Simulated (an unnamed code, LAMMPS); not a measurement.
# Amorphous Hg22Cd11S33 (66 atoms): a short ab initio trajectory

How do the atoms of amorphous Hg22Cd11S33 (66 atoms) move, and what local order do they keep?

Main program and level: unnamed code; Kohn-Sham DFT, PBE, PAW (set soft_2, large core), plane waves.

## Step 1: The starting structure

The cell holds 66 atoms: 22 Hg, 11 Cd and 33 S. Cell: a = 12.107 Å, b = 12.107 Å, c = 12.107 Å, α = 90.0°, β = 90.0°, γ = 90.0°. 66 atoms (22 Hg, 11 Cd, 33 S) placed at random at 6.28 g/cm³, melted at 2500 K for 10 ps at fixed volume with the Stillinger-Weber II-VI potential (Zhou et al., Phys. Rev. B 88, 085309 (2013)). Quenched from 2500 K to 300 K at 5 K/ps and fixed volume, annealed at 1000 K for 50 ps, held 5 ps.

Limits known from the start: The quench rate of 5 K/ps is orders of magnitude faster than experiment, which tends to freeze in extra defects. The network of bonds at the start is that of the classical potential that made the cell. Only the Γ point is sampled, in a cell whose shortest periodic width is 12 Å. Spin–orbit coupling is left out, which matters for the levels of the heavy elements.

## Step 2: How the cell was made

A classical potential makes the cell.

This step: classical MD, Stillinger-Weber II-VI potential (Zhou et al., Phys. Rev. B 88, 085309 (2013)) (LAMMPS 22 Jul 2025 - Update 4).

File in.lmp:

```
# melt-quench of Hg22Cd11S33
units metal
atom_style atomic
boundary p p p
region box block 0 12.1072 0 12.1072 0 12.1072
create_box 3 box
mass 1 200.5920   # Hg
mass 2 112.4140   # Cd
mass 3 32.0600   # S
create_atoms 1 random 22 349250 NULL overlap 2.16 maxtry 2000
create_atoms 2 random 11 349257 NULL overlap 2.16 maxtry 2000
create_atoms 3 random 33 349264 NULL overlap 2.16 maxtry 2000
pair_style sw
pair_coeff * * CdTeZnSeHgS0.sw Hg Cd S
neigh_modify delay 0 every 1 check yes
thermo_style custom step time temp pe press density
thermo_modify norm yes
timestep 0.001
thermo 100
min_style cg
minimize 1e-4 1e-4 200 2000
reset_timestep 0
velocity all create 2500 349251 mom yes dist gaussian
fix lim all nve/limit 0.05
fix lan all langevin 2500 2500 0.1 349252 zero yes
thermo 500
run 1000 post no
unfix lim
unfix lan
thermo 1666
fix md all nvt temp 2500 2500 0.1
run 10000 post no
unfix md
thermo 44000
# [... 12 lines left out ...]
fix md all nvt temp 1000 300 0.1
run 10000 post no
unfix md
thermo 2500
fix md all nvt temp 300 300 0.1
run 5000 post no
unfix md
write_dump all custom glass.dump id type xs ys zs modify sort id
```

Started as:

```sh
> lmp -in in.lmp -log none -nocite
```

Numbers of over 12 decimals in the logs are rounded to 6 here.

Log:

```text
LAMMPS (22 Jul 2025 - Update 4)
Created orthogonal box = (0 0 0) to (12.1072 12.1072 12.1072)
Created 22 atoms
Created 11 atoms
Created 33 atoms
   Step          Time           Temp          PotEng         Press         Density
         0   0              0              0.61551121     461773.21      6.2759915
       100   0.1            0             -1.8462194      3461.9059      6.2759915
       107   0.107          0             -1.8477803      2777.3286      6.2759915
Minimization stats:
  Stopping criterion = energy tolerance
  Energy initial, next-to-last, final =
     0.615511212544836   -1.8476756532031  -1.84778029430248
  Force two-norm initial, final = 102.31239 0.28296138
  Iterations, force evaluations = 107 171
   Step          Time           Temp          PotEng         Press         Density
         0   0              2500          -1.8477803      15419.042      6.2759915
[... 13 lines left out ...]
   Step          Time           Temp          PotEng         Press         Density
[... 12 lines left out ...]
   Step          Time           Temp          PotEng         Press         Density
[... 4 lines left out ...]
   Step          Time           Temp          PotEng         Press         Density
[... 8 lines left out ...]
   Step          Time           Temp          PotEng         Press         Density
[... 4 lines left out ...]
   Step          Time           Temp          PotEng         Press         Density
    516000   516            321.7173      -1.9756693      123.36247      6.2759915
    517500   517.5          446.87494     -1.9818218     -3063.4468      6.2759915
    520000   520            294.22139     -1.981397      -1076.1459      6.2759915
    521000   521            234.16931     -1.9898101      1836.8028      6.2759915
```

## Step 3: Dynamics at 900 K

A Nosé–Hoover thermostat steers the temperature while disturbing the dynamics little. The time step is 2.0 fs.

File input.yaml:

```yaml
crystal:
  lattice:
    - [12.1072, 0.0, 0.0]
    - [0.0, 12.1072, 0.0]
    - [0.0, 0.0, 12.1072]
  atoms:
    - { symbol: Hg, position: [0.45463, 0.24717, 0.7971] }
    - { symbol: Hg, position: [0.17456, 0.85924, 0.56351] }
    - { symbol: Hg, position: [0.03837, 0.97847, 0.3462] }
    - { symbol: Hg, position: [0.83236, 0.86807, 0.99939] }
    - { symbol: Hg, position: [0.35953, 0.13353, 0.07696] }
    - { symbol: Hg, position: [0.04118, 0.51822, 0.17556] }
    - { symbol: Hg, position: [0.30316, 0.48699, 0.34194] }
    - { symbol: Hg, position: [0.09268, 0.03369, 0.99625] }
    - { symbol: Hg, position: [0.88042, 0.73261, 0.23864] }
    - { symbol: Hg, position: [0.23439, 0.48338, 0.66676] }
    - { symbol: Hg, position: [0.58449, 0.69703, 0.23883] }
    - { symbol: Hg, position: [0.59435, 0.99628, 0.09668] }
    - { symbol: Hg, position: [0.71563, 0.53829, 0.41176] }
    - { symbol: Hg, position: [0.9295, 0.66258, 0.57713] }
    - { symbol: Hg, position: [0.2093, 0.15724, 0.56972] }
    - { symbol: Hg, position: [0.41185, 0.00353, 0.30035] }
    - { symbol: Hg, position: [0.92301, 0.9902, 0.67787] }
    - { symbol: Hg, position: [0.84918, 0.18737, 0.12493] }
    - { symbol: Hg, position: [0.16439, 0.22446, 0.26594] }
    - { symbol: Hg, position: [0.5398, 0.24795, 0.50294] }
    - { symbol: Hg, position: [0.75855, 0.56723, 0.03694] }
    - { symbol: Hg, position: [0.25311, 0.79588, 0.13903] }
    - { symbol: Cd, position: [0.88311, 0.26005, 0.44241] }
    - { symbol: Cd, position: [0.72543, 0.4481, 0.71877] }
    - { symbol: Cd, position: [0.12188, 0.70392, 0.86587] }
    - { symbol: Cd, position: [0.35782, 0.75698, 0.50646] }
    - { symbol: Cd, position: [0.70593, 0.96012, 0.41757] }
    - { symbol: Cd, position: [0.35447, 0.93068, 0.79814] }
    - { symbol: Cd, position: [0.65044, 0.80213, 0.70547] }
    - { symbol: Cd, position: [0.51608, 0.37236, 0.17372] }
    - { symbol: Cd, position: [0.88402, 0.22883, 0.91937] }
    - { symbol: Cd, position: [0.19991, 0.37494, 0.95423] }
    - { symbol: Cd, position: [0.45025, 0.60087, 0.90262] }
    - { symbol: S, position: [0.63942, 0.19131, 0.17535] }
    - { symbol: S, position: [0.40837, 0.08247, 0.49558] }
    - { symbol: S, position: [0.8079, 0.84135, 0.57651] }
    - { symbol: S, position: [0.7134, 0.87151, 0.23029] }
    - { symbol: S, position: [0.30498, 0.33781, 0.14801] }
    - { symbol: S, position: [0.07466, 0.33657, 0.63842] }
    - { symbol: S, position: [0.30654, 0.76102, 0.92555] }
    - { symbol: S, position: [0.17688, 0.01943, 0.73356] }
    - { symbol: S, position: [0.53857, 0.42684, 0.38871] }
    - { symbol: S, position: [0.47077, 0.06798, 0.90941] }
    - { symbol: S, position: [0.34616, 0.42577, 0.83449] }
    - { symbol: S, position: [0.57011, 0.59773, 0.72782] }
    - { symbol: S, position: [0.12976, 0.67775, 0.65891] }
    - { symbol: S, position: [0.70119, 0.16445, 0.4048] }
    - { symbol: S, position: [0.08661, 0.22804, 0.86603] }
    - { symbol: S, position: [0.40974, 0.79017, 0.30126] }
    - { symbol: S, position: [0.46793, 0.88252, 0.62981] }
    - { symbol: S, position: [0.79062, 0.10425, 0.77999] }
    - { symbol: S, position: [0.00748, 0.8847, 0.87051] }
    - { symbol: S, position: [0.84322, 0.43601, 0.89542] }
    - { symbol: S, position: [0.67075, 0.92386, 0.87774] }
    - { symbol: S, position: [0.92536, 0.99741, 0.14984] }
    - { symbol: S, position: [0.8615, 0.45532, 0.55823] }
    - { symbol: S, position: [0.99855, 0.10539, 0.52255] }
    - { symbol: S, position: [0.63034, 0.2588, 0.69345] }
    - { symbol: S, position: [0.8336, 0.5199, 0.22665] }
    - { symbol: S, position: [0.02726, 0.77664, 0.40098] }
    - { symbol: S, position: [0.56532, 0.55812, 0.07764] }
    - { symbol: S, position: [0.06217, 0.52656, 0.96362] }
    - { symbol: S, position: [0.96348, 0.29919, 0.25182] }
    - { symbol: S, position: [0.17796, 0.64123, 0.27369] }
    - { symbol: S, position: [0.20688, 0.01175, 0.1937] }
    - { symbol: S, position: [0.40135, 0.55402, 0.55366] }
kpoints:
  mp_grid: { grid: [1, 1, 1] }
hamiltonian:
  xc: pbe
  pseudopotentials: { kind: paw, core: large }
scf:
  occupations: { method: fermi_dirac, width: 0.025 }
output:
  forces: true
  stress: true
md:
  timestep: 2.0
  n_steps: 68
  ensemble: nvt_nose_hoover
  temperature: 900
  initial_velocities: maxwell_boltzmann
  seed: 8557
```

Started as:

```sh
> dft run input.yaml --threads 4 --pin off --max-ram 8192MiB --backend cpu --events-out ev --progress --plain --runs-dir out
```

Log:

```text
Warning: md: disabling space-group detection — thermal motion breaks the input geometry's symmetry, so no spatial operation reduces the k-mesh or symmetrises the density; time reversal is kept, so that k and −k are solved as one point where they differ and the mesh holds both, and exact exchange and, on two spinor components, a DFT+U term hold to it where the run has them: [...]
Warning: output.stress: scf.convergence.dr2_threshold = 6.6e-8 eV (the default of an md: trajectory) is looser than the 6.6e-9 eV advised for a printed stress (1e-10 eV for each atom of the cell: 66). What an SCF threshold leaves in a stress goes as its square root, and in the free energy as the threshold itself, and one threshold admits the most on a small cell: [...]
Engine: dft, aarch64-unknown-linux-gnu
Pseudopotentials: kind: paw
Pseudopotential: Hg, paw, valence charge 12, recommended cutoff 420 eV (normal), Hg.paw#standard-large-core
Pseudopotential: Cd, paw, valence charge 20, recommended cutoff 420 eV (normal), Cd.paw
Pseudopotential: S, paw, valence charge 6, recommended cutoff 420 eV (normal), S.paw
[... 5 lines on functional and potentials left out ...]
Crystal: 66 atoms, lattice volume = 1774.725 Å³
Basis set: ecut = 420 eV, 34697 PW (Γ), exchange–correlation on 162×162×162 points (8 copies of the dense FFT grid, shifted against one another)
Bands: 410, of which v1, the nominal top of the filled ones, is band 341 counted from 1 (340 counted from 0)
Symmetry: 1 space group operations
k-points: 1
[... 7 lines on functional and potentials left out ...]
Initial density: superposition of atomic densities (chi_scale 0.1, normalization cell, long waves kept (reshape's long-wave potential 0.40 eV rms))
Initial wavefunctions: pseudopotential atomic-orbital guess
Functional: x = pbe(κ = 0.804, μ = 0.219515), c = pbe(β = 0.066725)
SCF iter   1: F=—  HF=-362774.608043 eV  |F-HF|=—  |Δ(HF+E_count)|=         —  Δρ=3.55e-2  dr2=7.16e1  ethr=3.10e-3  ⟨swp⟩=7.0  Hψ=1673  notcnv=0  defer=22
preconditioner: auto → LDOS  [insulator: Δε(μ)=0.103 eV  Ē_g=9.544 eV  σ=0.025 eV  W_gap=0.78  n_scr=388 (ndim 8)  ℏωp=21.5 eV  f_vac=0.077  D(μ)=16.88/eV (n_scr^D=80)  ε∞_Penn≈6.1  β→1.0]
SCF iter   2: F=—  HF=-362785.662977 eV  |F-HF|=—  |Δ(HF+E_count)|=    1.11e1  Δρ=5.45e-2  dr2=2.08e2  ethr=3.10e-3  ⟨swp⟩=3.0  Hψ=834  notcnv=0  defer=61  recentre
SCF iter   3: F=—  HF=-362761.599201 eV  |F-HF|=—  |Δ(HF+E_count)|=    2.41e1  Δρ=1.32e-2  dr2=1.28e1  ethr=3.10e-3  ⟨swp⟩=3.0  Hψ=843  notcnv=0  defer=52
SCF iter   4: F=—  HF=-362759.662148 eV  |F-HF|=—  |Δ(HF+E_count)|=    1.94e0  Δρ=4.25e-3  dr2=8.55e-1  ethr=1.87e-3  ⟨swp⟩=2.0  Hψ=484  notcnv=0  defer=55
SCF iter   5: F=—  HF=-362759.532544 eV  |F-HF|=—  |Δ(HF+E_count)|=   1.30e-1  Δρ=2.38e-3  dr2=3.00e-1  ethr=1.25e-4  ⟨swp⟩=2.0  Hψ=631  notcnv=0  defer=55
SCF iter   6: F=—  HF=-362759.514181 eV  |F-HF|=—  |Δ(HF+E_count)|=   1.84e-2  Δρ=1.08e-3  dr2=5.85e-2  ethr=4.40e-5  ⟨swp⟩=3.0  Hψ=474  notcnv=0  defer=54
SCF iter   7: F=—  HF=-362759.509749 eV  |F-HF|=—  |Δ(HF+E_count)|=   4.43e-3  Δρ=6.11e-4  dr2=1.88e-2  ethr=8.58e-6  ⟨swp⟩=2.0  Hψ=620  notcnv=0  defer=54
SCF iter   8: F=—  HF=-362759.508661 eV  |F-HF|=—  |Δ(HF+E_count)|=   1.09e-3  Δρ=3.91e-4  dr2=8.11e-3  ethr=2.76e-6  ⟨swp⟩=3.0  Hψ=616  notcnv=0  defer=54
SCF iter   9: F=—  HF=-362759.507718 eV  |F-HF|=—  |Δ(HF+E_count)|=   9.43e-4  Δρ=1.81e-4  dr2=1.50e-3  ethr=1.19e-6  ⟨swp⟩=2.0  Hψ=619  notcnv=0  defer=54
SCF iter  10: F=—  HF=-362759.507527 eV  |F-HF|=—  |Δ(HF+E_count)|=   1.91e-4  Δρ=8.87e-5  dr2=3.90e-4  ethr=2.20e-7  ⟨swp⟩=2.0  Hψ=603  notcnv=0  defer=54
SCF iter  11: F=—  HF=-362759.507293 eV  |F-HF|=—  |Δ(HF+E_count)|=   2.34e-4  Δρ=5.10e-5  dr2=1.20e-4  ethr=5.71e-8  ⟨swp⟩=2.0  Hψ=452  notcnv=0  defer=54
SCF iter  12: F=—  HF=-362759.507408 eV  |F-HF|=—  |Δ(HF+E_count)|=   1.15e-4  Δρ=2.05e-5  dr2=1.75e-5  ethr=1.76e-8  ⟨swp⟩=2.0  Hψ=449  notcnv=0  defer=54
SCF iter  13: F=—  HF=-362759.511130 eV  |F-HF|=—  |Δ(HF+E_count)|=   3.72e-3  Δρ=1.16e-5  dr2=5.93e-6  ethr=2.56e-9  ⟨swp⟩=3.0  Hψ=771  notcnv=0  defer=54
SCF iter  14: F=—  HF=-362759.511129 eV  |F-HF|=—  |Δ(HF+E_count)|=   4.59e-7  Δρ=6.43e-6  dr2=1.94e-6  ethr=8.69e-10  ⟨swp⟩=2.0  Hψ=449  notcnv=0  defer=54
SCF iter  15: F=—  HF=-362759.511129 eV  |F-HF|=—  |Δ(HF+E_count)|=   1.99e-7  Δρ=3.22e-6  dr2=4.64e-7  ethr=2.85e-10  ⟨swp⟩=2.0  Hψ=455  notcnv=0  defer=54
SCF iter  16: F=—  HF=-362759.511129 eV  |F-HF|=—  |Δ(HF+E_count)|=   5.97e-8  Δρ=1.62e-6  dr2=1.22e-7  ethr=6.81e-11  ⟨swp⟩=2.0  Hψ=449  notcnv=0  defer=54
SCF iter  17: F=-362759.511129 eV  HF=-362759.511129 eV  |F-HF|=1.60e-8  |Δ(HF+E_count)|=   1.19e-8  Δρ=6.56e-7  dr2=1.97e-8  ethr=9.68e-12  ⟨swp⟩=3.0  Hψ=1051  notcnv=0
SCF 1 converged in 17 iterations: F = -362759.511129 eV  dr2 = 1.97e-8
  greatest PAW one-centre occupation: 1.000 electrons in one spin orbital (limit 2), on the Cd atom at site 30 (counted from 0), in its partial waves of l = 0
md step     0: t =     0.00 fs  T =   900.0 K  F+E_penalty+E_count = -362759.51112917 eV  E_kin = 7.561710 eV  conserved = -362751.94941923 eV  P_inst = 1.1419 GPa  (17 SCF iters)
[... from here on, the SCF cycles and remarks between the steps are left out ...]
[...]
md step    10: t =    20.00 fs  T =   997.0 K  F+E_penalty+E_count = -362760.34070250 eV  E_kin = 8.376371 eV  conserved = -362751.95058874 eV  P_inst = 1.5529 GPa  (11 SCF iters)
md step    11: t =    22.00 fs  T =  1000.8 K  F+E_penalty+E_count = -362760.37712032 eV  E_kin = 8.408273 eV  conserved = -362751.95064971 eV  P_inst = 1.6315 GPa  (7 SCF iters)
md step    12: t =    24.00 fs  T =  1002.9 K  F+E_penalty+E_count = -362760.40070230 eV  E_kin = 8.426608 eV  conserved = -362751.95065368 eV  P_inst = 1.7155 GPa  (4 SCF iters)
md step    13: t =    26.00 fs  T =  1003.6 K  F+E_penalty+E_count = -362760.41225606 eV  E_kin = 8.432171 eV  conserved = -362751.95059788 eV  P_inst = 1.8039 GPa  (5 SCF iters)
md step    14: t =    28.00 fs  T =  1003.0 K  F+E_penalty+E_count = -362760.41351506 eV  E_kin = 8.426686 eV  conserved = -362751.95048575 eV  P_inst = 1.8957 GPa  (4 SCF iters)
md step    15: t =    30.00 fs  T =  1001.3 K  F+E_penalty+E_count = -362760.40707392 eV  E_kin = 8.412744 eV  conserved = -362751.95032781 eV  P_inst = 1.9896 GPa  (4 SCF iters)
md step    16: t =    32.00 fs  T =   999.0 K  F+E_penalty+E_count = -362760.39621305 eV  E_kin = 8.393620 eV  conserved = -362751.95014284 eV  P_inst = 2.0839 GPa  (4 SCF iters)
md step    17: t =    34.00 fs  T =   996.6 K  F+E_penalty+E_count = -362760.38461432 eV  E_kin = 8.372987 eV  conserved = -362751.94995489 eV  P_inst = 2.1774 GPa  (4 SCF iters)
md step    18: t =    36.00 fs  T =   994.4 K  F+E_penalty+E_count = -362760.37598997 eV  E_kin = 8.354543 eV  conserved = -362751.94979011 eV  P_inst = 2.2686 GPa  (4 SCF iters)
md step    19: t =    38.00 fs  T =   992.8 K  F+E_penalty+E_count = -362760.37367082 eV  E_kin = 8.341599 eV  conserved = -362751.94967495 eV  P_inst = 2.3560 GPa  (4 SCF iters)
md step    20: t =    40.00 fs  T =   992.2 K  F+E_penalty+E_count = -362760.38022165 eV  E_kin = 8.336693 eV  conserved = -362751.94962924 eV  P_inst = 2.4388 GPa  (9 SCF iters)
md step    21: t =    42.00 fs  T =   992.8 K  F+E_penalty+E_count = -362760.39717022 eV  E_kin = 8.341332 eV  conserved = -362751.94965775 eV  P_inst = 2.5160 GPa  (5 SCF iters)
md step    22: t =    44.00 fs  T =   994.5 K  F+E_penalty+E_count = -362760.42491884 eV  E_kin = 8.355897 eV  conserved = -362751.94975133 eV  P_inst = 2.5872 GPa  (4 SCF iters)
md step    23: t =    46.00 fs  T =   997.4 K  F+E_penalty+E_count = -362760.46286494 eV  E_kin = 8.379765 eV  conserved = -362751.94988879 eV  P_inst = 2.6523 GPa  (5 SCF iters)
[...]
md step    61: t =   122.00 fs  T =   980.5 K  F+E_penalty+E_count = -362761.68768249 eV  E_kin = 8.237744 eV  conserved = -362751.95213530 eV  P_inst = 1.5570 GPa  (4 SCF iters)
md step    62: t =   124.00 fs  T =   965.2 K  F+E_penalty+E_count = -362761.61060388 eV  E_kin = 8.109749 eV  conserved = -362751.95204566 eV  P_inst = 1.5069 GPa  (4 SCF iters)
md step    63: t =   126.00 fs  T =   948.7 K  F+E_penalty+E_count = -362761.52139730 eV  E_kin = 7.970615 eV  conserved = -362751.95192707 eV  P_inst = 1.4635 GPa  (4 SCF iters)
md step    64: t =   128.00 fs  T =   931.1 K  F+E_penalty+E_count = -362761.42240277 eV  E_kin = 7.822958 eV  conserved = -362751.95175977 eV  P_inst = 1.4259 GPa  (3 SCF iters)
md step    65: t =   130.00 fs  T =   912.9 K  F+E_penalty+E_count = -362761.31672031 eV  E_kin = 7.670118 eV  conserved = -362751.95153272 eV  P_inst = 1.3935 GPa  (4 SCF iters)
md step    66: t =   132.00 fs  T =   894.6 K  F+E_penalty+E_count = -362761.20836590 eV  E_kin = 7.516306 eV  conserved = -362751.95124483 eV  P_inst = 1.3651 GPa  (3 SCF iters)
md step    67: t =   134.00 fs  T =   876.8 K  F+E_penalty+E_count = -362761.10228022 eV  E_kin = 7.366603 eV  conserved = -362751.95090410 eV  P_inst = 1.3396 GPa  (4 SCF iters)
md step    68: t =   136.00 fs  T =   860.1 K  F+E_penalty+E_count = -362761.00413293 eV  E_kin = 7.226749 eV  conserved = -362751.95053419 eV  P_inst = 1.3159 GPa  (8 SCF iters)
SCF converged after 8 iterations
Free energy (F): -362761.004133 eV
Harris-Foulkes:  -362761.004133 eV  (|F-HF|=4.29e-8)
Internal energy: -362760.994769 eV  (E = F + TS)
E sigma→0 (E₀):  -362760.999451 eV
Entropy (-TS):   -0.009364 eV (-0.142 meV/atom)
Fermi energy:    6.306712 eV
--- Per-component energies (eV) ---
  E_band       = -5793.435630
  E_kinetic    = 16772.967730
  E_local      = -72811.289348  (includes V_loc(G=0)·N_el)
  E_nonlocal   = 6361.384689
  E_hartree    = 31029.742017
  E_xc         = -11581.971051
  E_vxc        = -8439.598483  (∫ρ·V_xc dr)
  E_paw        = -281294.290515  (= ΣΔE_a)
  E_vpaw       = -9736.379335  (= ΣTr[D̂ρ^β])
  E_aug_tail   = -0.006379  (compensation charges beyond the density's cutoff)
  E_ewald      = -51237.531911
  E_smearing   = -0.009364  (= −TS)
  E_closure    = -0.000000  (closes the sum)
  Σ components = -362761.004133   (vs F -362761.004133, Δ=0.00e0)
--- Forces (eV/Å), atoms counted from 1 ---
  atom   1  Hg     0.29511169     1.44227103    -0.95868740
  atom   2  Hg    -0.73642822    -0.59736722     0.14993410
  atom   3  Hg    -0.00486783     0.49635128     0.21157457
  atom   4  Hg     0.86578894    -0.36660131     0.56539835
  atom   5  Hg    -0.62801533     0.99469995     1.29389599
  atom   6  Hg    -0.06899180    -0.50468441     0.65769632
  atom   7  Hg     0.29034134     0.34863640     0.70958881
  atom   8  Hg    -0.34940481     0.29608449     0.38496219
  atom   9  Hg     0.47163651     0.03118373     0.52398771
  atom  10  Hg     0.97269428     1.47176069     0.10833985
  atom  11  Hg    -0.20560002     0.29161156    -0.60915016
  atom  12  Hg     0.28795685     0.58190074     0.39489030
  atom  13  Hg     0.66863641    -0.02888466     0.62013442
  atom  14  Hg     0.55494449     0.23641216     0.13839250
[...]
atom  65  S     -0.60225644    -0.50385234    -0.14188325
  atom  66  S     -0.47006538    -0.53998367    -0.56973312
  max |Σ_I F_I| component: 6.46e-5 eV/Å
--- Stress (GPa, compression-positive) ---
        2.088965       0.473885      -0.172582
        0.473885       0.198953       0.552597
       -0.172582       0.552597       0.334739
  P = ⅓ Tr σ = 0.8742 GPa (8.742 kbar)
--- MD trajectory: 68 steps, t = 0.0 → 136.0 fs ---
  final state: T = 860.1 K   F+E_penalty+E_count = -362761.00413293 eV   E_kin = 7.226749 eV
  conserved energy: peak-to-peak 5.287e-3 eV (8.011e-5 eV/atom) over 136.0 fs
```

Run time: 16 min. Hardware: 4 threads of Arm Neoverse V2, shared host; peak memory 2.5 GiB.

The column dr2 measures how far the density is from self-consistency, as an energy; F and HF (Harris–Foulkes) agree once it is small.

The program notes that potentials were chosen by core size, the SCF threshold is loose for the stress and it switched symmetry off.

(Part 1 of 3 ends here.)

[Logs are printed without paths, hosts, clocks, repeated set-up lines and the standing remarks that a program may print on its own settings, such as how far it seeks lower states.]

[Hosts, paths, dates, database ids (printed as entryN), source tags and the programs' standing remarks are cut or masked in the printed files.]
